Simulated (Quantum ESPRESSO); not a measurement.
# Phonon transport in NaCl (Fm-3m) with pw.x and phono3py, part 2 of 5

Aim: the lattice thermal conductivity of NaCl, from forces on displaced supercells.

Experimental results on record:
- thermal conductivity 7.1 W/m/K near room temperature (given in “Combining the AFLOW GIBBS and Elastic Libraries to efficiently and robustly screen thermo-mechanical properties of solids”, 2017, arXiv:1611.05714)
- thermal conductivity 7.1 W/m/K near room temperature (given in “Predicting the lattice thermal conductivity of solids by solving the Boltzmann transport equation: AFLOW - AAPL an automated, accurate and efficient framework”, 2017, arXiv:1611.05481)

Quantum ESPRESSO 7.5; DFT PBEsol, scalar-relativistic, plane waves, GBRV ultrasoft pseudopotentials.

So far. Step 2 (A first coarse run): The start is under -0.16 GPa at this level and looks like an insulator or semiconductor on this mesh.

The database entry behind the starting cell differs from later determinations by our own check (an axis about 0.4 % short against later determinations), so it need not match the best structure at ambient conditions.

### Step 3. Finding the static equilibrium

The vibrations must be taken about the equilibrium of this functional, not about the starting cell, so the structure is relaxed.

The input, relax.in:

```
 &control
    calculation='vc-relax',
    prefix='x',
    outdir='./tmp',
    pseudo_dir='./pseudo',
    tprnfor=.true.,
    tstress=.true.,
    forc_conv_thr=2.0d-05,
    etot_conv_thr=1.0d-07,
    nstep=40,
 /
 &system
    ibrav=0,
    nat=2,
    ntyp=2,
    ecutwfc=45.0,
    ecutrho=270.0,
    occupations='fixed',
    nbnd=10,
 /
 &electrons
    conv_thr=1.0d-11,
    mixing_beta=0.7,
    electron_maxstep=100,
 /
 &ions
 /
 &cell
    press_conv_thr=0.1,
 /
ATOMIC_SPECIES
 Na     22.9898  Na.upf
 Cl     35.4500  Cl.upf
CELL_PARAMETERS angstrom
     0.000000000    2.810000000    2.810000000
     2.810000000    0.000000000    2.810000000
     2.810000000    2.810000000    0.000000000
ATOMIC_POSITIONS crystal
 Na     0.000000000   0.000000000   0.000000000
 Cl     0.500000000   0.500000000   0.500000000
K_POINTS automatic
 8 8 8 0 0 0
```

Started as:

```
$ OMP_NUM_THREADS=1 mpirun -n 8 pw.x -nk 8 -in relax.in > relax.out
```

Output:

```text
[banner, memory and clock lines left out]
Program PWSCF v.7.5

     Message from routine setup:
     using ibrav=0 with symmetry is DISCOURAGED, use correct ibrav instead

     G-vector sticks info

     bravais-lattice index     =            0
     lattice parameter (alat)  =       7.5097  a.u.
     unit-cell volume          =     299.4646 (a.u.)^3
     number of atoms/cell      =            2
     number of atomic types    =            2
     number of electrons       =        16.00
     number of Kohn-Sham states=           10
     kinetic-energy cutoff     =      45.0000  Ry
     charge density cutoff     =     270.0000  Ry
     scf convergence threshold =      1.0E-11
     mixing beta               =       0.7000
     number of iterations used =            8  plain     mixing
     energy convergence thresh.=      1.0E-07
     force convergence thresh. =      2.0E-05
     press convergence thresh. =      1.0E-01
     Exchange-correlation= SLA  PW   PSX  PSC
                           (   1   4  10   8   0   0   0)
     nstep                     =           40

     celldm(1)=   7.509658  celldm(2)=   0.000000  celldm(3)=   0.000000
     celldm(4)=   0.000000  celldm(5)=   0.000000  celldm(6)=   0.000000

     crystal axes: (cart. coord. in units of alat)
               a(1) = (   0.000000   0.707107   0.707107 )
               a(2) = (   0.707107   0.000000   0.707107 )
               a(3) = (   0.707107   0.707107   0.000000 )

     reciprocal axes: (cart. coord. in units 2 pi/alat)
               b(1) = ( -0.707107  0.707107  0.707107 )
               b(2) = (  0.707107 -0.707107  0.707107 )
               b(3) = (  0.707107  0.707107 -0.707107 )

     PseudoPot. # 1 for Na read from file:
     ./pseudo/Na.upf
     Pseudo is Ultrasoft, Zval =  9.0
     Using radial grid of  819 points,  5 beta functions with:
                l(1) =   0
                l(2) =   0
                l(3) =   1
                l(4) =   1
                l(5) =   2
     Q(r) pseudized with  8 coefficients,  rinner =    1.250   1.250   1.250
                                                       1.250   1.250

     PseudoPot. # 2 for Cl read from file:
     ./pseudo/Cl.upf
     Pseudo is Ultrasoft + core correction, Zval =  7.0
     Using radial grid of  909 points,  6 beta functions with:
                l(1) =   0
                l(2) =   0
                l(3) =   1
                l(4) =   1
                l(5) =   2
                l(6) =   2
     Q(r) pseudized with  8 coefficients,  rinner =    1.300   1.300   1.300
                                                       1.300   1.300

     atomic species   valence    mass     pseudopotential
     Na                9.00    22.98980     Na( 1.00)
     Cl                7.00    35.45000     Cl( 1.00)

     48 Sym. Ops., with inversion, found

   Cartesian axes

     site n.     atom                  positions (alat units)
         1        Na     tau(   1) = (   0.0000000   0.0000000   0.0000000  )
         2        Cl     tau(   2) = (   0.7071068   0.7071068   0.7071068  )

     number of k points=    29
                       cart. coord. in units 2pi/alat
        k(    1) = (   0.0000000   0.0000000   0.0000000), wk =   0.0039062
        k(    2) = (   0.0883883   0.0883883  -0.0883883), wk =   0.0312500
        k(    3) = (   0.1767767   0.1767767  -0.1767767), wk =   0.0312500
        k(    4) = (   0.2651650   0.2651650  -0.2651650), wk =   0.0312500
        k(    5) = (  -0.3535534  -0.3535534   0.3535534), wk =   0.0156250
        k(    6) = (   0.1767767   0.0000000   0.0000000), wk =   0.0234375
        k(    7) = (   0.2651650   0.0883883  -0.0883883), wk =   0.0937500
        k(    8) = (   0.3535534   0.1767767  -0.1767767), wk =   0.0937500
        k(    9) = (  -0.2651650  -0.4419417   0.4419417), wk =   0.0937500
        k(   10) = (  -0.1767767  -0.3535534   0.3535534), wk =   0.0937500
        k(   11) = (  -0.0883883  -0.2651650   0.2651650), wk =   0.0937500
        k(   12) = (   0.0000000  -0.1767767   0.1767767), wk =   0.0468750
        k(   13) = (   0.3535534   0.0000000   0.0000000), wk =   0.0234375
        k(   14) = (   0.4419417   0.0883883  -0.0883883), wk =   0.0937500
        k(   15) = (  -0.1767767  -0.5303301   0.5303301), wk =   0.0937500
        k(   16) = (  -0.0883883  -0.4419417   0.4419417), wk =   0.0937500
[...]
Dense  grid:    22371 G-vectors     FFT dimensions: (  40,  40,  40)

     Smooth grid:    12051 G-vectors     FFT dimensions: (  36,  36,  36)

     Initial potential from superposition of free atoms

     starting charge      15.9936, renormalised to      16.0000

     negative rho (up, down):  1.507E-02 0.000E+00
     Starting wfcs are    9 randomized atomic wfcs +    1 random wfcs

     per-process dynamical memory:    24.7 Mb

     Self-consistent Calculation

     iteration #  1     ecut=    45.00 Ry     beta= 0.70
     Davidson diagonalization with overlap
     ethr =  1.00E-02,  avg # of iterations =  5.0

     Threshold (ethr) on eigenvalues was too large:
     Diagonalizing with lowered threshold

     Davidson diagonalization with overlap
     ethr =  2.75E-04,  avg # of iterations =  2.5

     negative rho (up, down):  1.551E-02 0.000E+00

     total energy              =    -128.61987009 Ry
     estimated scf accuracy    <       0.04160286 Ry

     iteration #  2     ecut=    45.00 Ry     beta= 0.70
     Davidson diagonalization with overlap
     ethr =  2.60E-04,  avg # of iterations =  2.3

     negative rho (up, down):  1.497E-02 0.000E+00

     total energy              =    -128.63098447 Ry
     estimated scf accuracy    <       0.00880508 Ry

     iteration #  3     ecut=    45.00 Ry     beta= 0.70
     Davidson diagonalization with overlap
     ethr =  5.50E-05,  avg # of iterations =  2.9

     negative rho (up, down):  1.469E-02 0.000E+00

     total energy              =    -128.63266710 Ry
     estimated scf accuracy    <       0.00018969 Ry

     iteration #  4     ecut=    45.00 Ry     beta= 0.70
     Davidson diagonalization with overlap
     ethr =  1.19E-06,  avg # of iterations =  6.0

     negative rho (up, down):  1.473E-02 0.000E+00

     total energy              =    -128.63269408 Ry
     estimated scf accuracy    <       0.00001691 Ry

     iteration #  5     ecut=    45.00 Ry     beta= 0.70
     Davidson diagonalization with overlap
     ethr =  1.06E-07,  avg # of iterations =  2.2

     negative rho (up, down):  1.475E-02 0.000E+00

     total energy              =    -128.63269657 Ry
     estimated scf accuracy    <       0.00000121 Ry

[...]
1        Na     tau(   1) = (   0.0000000  -0.0000000   0.0000000  )
         2        Cl     tau(   2) = (   0.7056075   0.7056075   0.7056075  )

     number of k points=    29
                       cart. coord. in units 2pi/alat
[...]
k(   22) = (   0.3543046   0.1771523   0.0000000), wk =   0.0937500
        k(   23) = (  -0.2657285  -0.4428808   0.6200331), wk =   0.1875000
        k(   24) = (  -0.1771523  -0.3543046   0.5314570), wk =   0.0937500
        k(   25) = (  -0.1771523  -0.5314570   0.7086093), wk =   0.0937500
        k(   26) = (  -0.0885762  -0.4428808   0.6200331), wk =   0.1875000
        k(   27) = (   0.0000000  -0.3543046   0.5314570), wk =   0.0937500
        k(   28) = (  -0.7086093   0.1771523  -0.0000000), wk =   0.0468750
        k(   29) = (  -0.7086093   0.3543046   0.0000000), wk =   0.0234375

     Dense  grid:    22227 G-vectors     FFT dimensions: (  40,  40,  40)

     Smooth grid:    12051 G-vectors     FFT dimensions: (  36,  36,  36)

     Initial potential from superposition of free atoms

     starting charge      15.9936, renormalised to      16.0000

[...]
Starting wfcs are    9 randomized atomic wfcs +    1 random wfcs

     per-process dynamical memory:    34.3 Mb

     Self-consistent Calculation

[...]
c_bands:  1 eigenvalues not converged
[...]
total energy              =    -128.63113727 Ry
[...]
iteration #  3     ecut=    45.00 Ry     beta= 0.70
     Davidson diagonalization with overlap
     ethr =  4.97E-05,  avg # of iterations =  2.0

[...]
total energy              =    -128.63268075 Ry
     estimated scf accuracy    <       0.00017470 Ry

     iteration #  4     ecut=    45.00 Ry     beta= 0.70
     Davidson diagonalization with overlap
     ethr =  1.09E-06,  avg # of iterations =  3.6

[...]
total energy              =    -128.63270007 Ry
     estimated scf accuracy    <       0.00000623 Ry

     iteration #  5     ecut=    45.00 Ry     beta= 0.70
     Davidson diagonalization with overlap
     ethr =  3.90E-08,  avg # of iterations =  2.2

     negative rho (up, down):  1.476E-02 0.000E+00

     total energy              =    -128.63270151 Ry
     estimated scf accuracy    <       0.00000021 Ry

     iteration #  6     ecut=    45.00 Ry     beta= 0.70
     Davidson diagonalization with overlap
     ethr =  1.32E-09,  avg # of iterations =  3.9

     negative rho (up, down):  1.475E-02 0.000E+00

     total energy              =    -128.63270167 Ry
     estimated scf accuracy    <       0.00000011 Ry

     iteration #  7     ecut=    45.00 Ry     beta= 0.70
     Davidson diagonalization with overlap
     ethr =  7.14E-10,  avg # of iterations =  2.0

     negative rho (up, down):  1.475E-02 0.000E+00

     total energy              =    -128.63270169 Ry
     estimated scf accuracy    <          2.0E-10 Ry

     iteration #  8     ecut=    45.00 Ry     beta= 0.70
     Davidson diagonalization with overlap
     ethr =  1.26E-12,  avg # of iterations =  5.1

     negative rho (up, down):  1.475E-02 0.000E+00

     total energy              =    -128.63270169 Ry
     estimated scf accuracy    <          9.5E-11 Ry

     iteration #  9     ecut=    45.00 Ry     beta= 0.70
     Davidson diagonalization with overlap
     ethr =  5.94E-13,  avg # of iterations =  1.9

     negative rho (up, down):  1.475E-02 0.000E+00

     total energy              =    -128.63270169 Ry
     estimated scf accuracy    <          1.4E-11 Ry

     iteration # 10     ecut=    45.00 Ry     beta= 0.70
     Davidson diagonalization with overlap
     ethr =  1.00E-13,  avg # of iterations =  2.9

     negative rho (up, down):  1.475E-02 0.000E+00

     End of self-consistent calculation

          k = 0.0000 0.0000 0.0000 (  1471 PWs)   bands (ev):

[...]
k = 0.0886 0.0886-0.0886 (  1495 PWs)   bands (ev):

[...]
k = 0.1772 0.1772-0.1772 (  1507 PWs)   bands (ev):

[...]
k = 0.2657 0.2657-0.2657 (  1504 PWs)   bands (ev):

[...]
k = 0.1772 0.0000 0.0000 (  1491 PWs)   bands (ev):

[...]
k = 0.2657 0.0886-0.0886 (  1509 PWs)   bands (ev):

[...]
k = 0.3543 0.1772-0.1772 (  1497 PWs)   bands (ev):

[...]
k =-0.0886-0.2657 0.2657 (  1516 PWs)   bands (ev):

[...]
k = 0.0000-0.1772 0.1772 (  1498 PWs)   bands (ev):

[...]
k = 0.3543 0.0000 0.0000 (  1491 PWs)   bands (ev):

[...]
k = 0.4429 0.0886-0.0886 (  1517 PWs)   bands (ev):

[...]
k =-0.1772-0.5315 0.5315 (  1515 PWs)   bands (ev):

[...]
k =-0.0886-0.4429 0.4429 (  1515 PWs)   bands (ev):

[...]
k = 0.0000-0.3543 0.3543 (  1522 PWs)   bands (ev):

[...]
k = 0.5315-0.0000 0.0000 (  1524 PWs)   bands (ev):

[...]
k =-0.0886-0.6200 0.6200 (  1522 PWs)   bands (ev):

[...]
k = 0.0000-0.5315 0.5315 (  1514 PWs)   bands (ev):

[...]
k =-0.7086 0.0000 0.0000 (  1524 PWs)   bands (ev):

[...]
k = 0.3543 0.1772 0.0000 (  1520 PWs)   bands (ev):

   -47.5088 -19.6106 -19.5985 -19.5949 -11.3570  -0.2432   0.5768   0.8024
     8.4331  10.2304

          k =-0.2657-0.4429 0.6200 (  1514 PWs)   bands (ev):

   -47.5086 -19.6163 -19.6008 -19.5962 -11.2600  -0.5460   0.3435   0.6893
     9.1211  10.5246

          k =-0.1772-0.3543 0.5315 (  1530 PWs)   bands (ev):

   -47.5085 -19.6187 -19.6014 -19.5971 -11.2189  -0.6680   0.2607   0.6335
     9.2412  10.5543

          k =-0.1772-0.5315 0.7086 (  1527 PWs)   bands (ev):

   -47.5085 -19.6135 -19.6019 -19.5995 -11.2384  -0.5048   0.3344   0.5101
     9.1850   9.6325

          k =-0.0886-0.4429 0.6200 (  1519 PWs)   bands (ev):

   -47.5084 -19.6127 -19.6057 -19.6003 -11.1974  -0.4335   0.0094   0.4534
     9.5503  10.1154

          k = 0.0000-0.3543 0.5315 (  1525 PWs)   bands (ev):

   -47.5084 -19.6133 -19.6064 -19.5985 -11.2065  -0.3935  -0.0691   0.5454
     9.9671  10.2224

          k =-0.7086 0.1772-0.0000 (  1520 PWs)   bands (ev):

   -47.5083 -19.6128 -19.6033 -19.6026 -11.1938  -0.5457   0.2404   0.3577
     9.0568   9.4149

          k =-0.7086 0.3543 0.0000 (  1540 PWs)   bands (ev):

   -47.5083 -19.6081 -19.6081 -19.6038 -11.1845  -0.1845  -0.1845   0.2761
     9.8522  10.6106

     highest occupied, lowest unoccupied level (ev):     1.0694    6.0643

!    total energy              =    -128.63270169 Ry
     estimated scf accuracy    <          1.3E-14 Ry

     The total energy is the sum of the following terms:
     one-electron contribution =     -80.96365534 Ry
     hartree contribution      =      45.08021594 Ry
     xc contribution           =     -23.55165344 Ry
     ewald contribution        =     -69.19760886 Ry

     convergence has been achieved in  10 iterations

     negative rho (up, down):  1.475E-02 0.000E+00

     Forces acting on atoms (cartesian axes, Ry/au):

     atom    1 type  1   force =     0.00000000   -0.00000000    0.00000000
     atom    2 type  2   force =     0.00000000   -0.00000000   -0.00000000

     Total force =     0.000000     Total SCF correction =     0.000000

     Computing stress (Cartesian axis) and pressure

     negative rho (up, down):  1.475E-02 0.000E+00
          total   stress  (Ry/bohr**3)                   (kbar)     P=        0.01
   0.00000009   0.00000000   0.00000000            0.01        0.00        0.00
   0.00000000   0.00000009   0.00000000            0.00        0.01        0.00
   0.00000000   0.00000000   0.00000009            0.00        0.00        0.01

     XML data file, charge density, pseudopotentials, collected wavefunctions
```

The job ended after 22 s (8 MPI ranks of Arm Neoverse N1, shared host).

Relaxation path:

| step | energy less that of the first step (eV) | largest force (eV/Å) | volume (Å³) |
| --- | --- | --- | --- |
| 1 | 0.0000 | 0.0000 | 44.38 |
| 2 | 0.0000 | 0.0000 | 44.34 |
| 3 | -0.0001 | 0.0000 | 44.28 |
| 4 | -0.0001 | 0.0000 | 44.20 |
| 5 | -0.0001 | 0.0000 | 44.09 |
| 6 | -0.0001 | 0.0000 | 44.09 |
| 7 | -0.0001 | 0.0000 | 44.09 |

| conventional cell, symmetrised | before | after | change |
| --- | --- | --- | --- |
| a (Å) | 5.620 | 5.608 | -0.2 % |
| b (Å) | 5.620 | 5.608 | -0.2 % |
| c (Å) | 5.620 | 5.608 | -0.2 % |
| volume (Å³/atom) | 22.19 | 22.05 | -0.6 % |

The relaxed structure:

```
Na Cl
1.0
     0.00000    2.80404    2.80404
     2.80404    0.00000    2.80404
     2.80404    2.80404    0.00000
Na Cl
1 1
Cartesian
  0.0000 0.0000 0.0000
  2.8040 2.8040 2.8040
```

Numbers from this step:

```
volume per atom   : 22.05 Å³
pressure          : 0.001 GPa
gap on the k-mesh : 4.995 eV
```

After the last step pw.x solved the final cell once more on a basis chosen for it, which moves the energy without moving the atoms.

(Part 2 of 5 ends here.)

[Logs are printed without paths, hosts, clocks, repeated set-up lines and the standing remarks that a program may print on its own settings, such as how far it seeks lower states.]

[Hosts, paths, dates, database ids (printed as entryN), source tags and the programs' standing remarks are cut or masked in the printed files.]

[A step with changed settings may run another functional than the one named; its input shows which.]

[Of the runs on displaced cells, only some may be shown.]
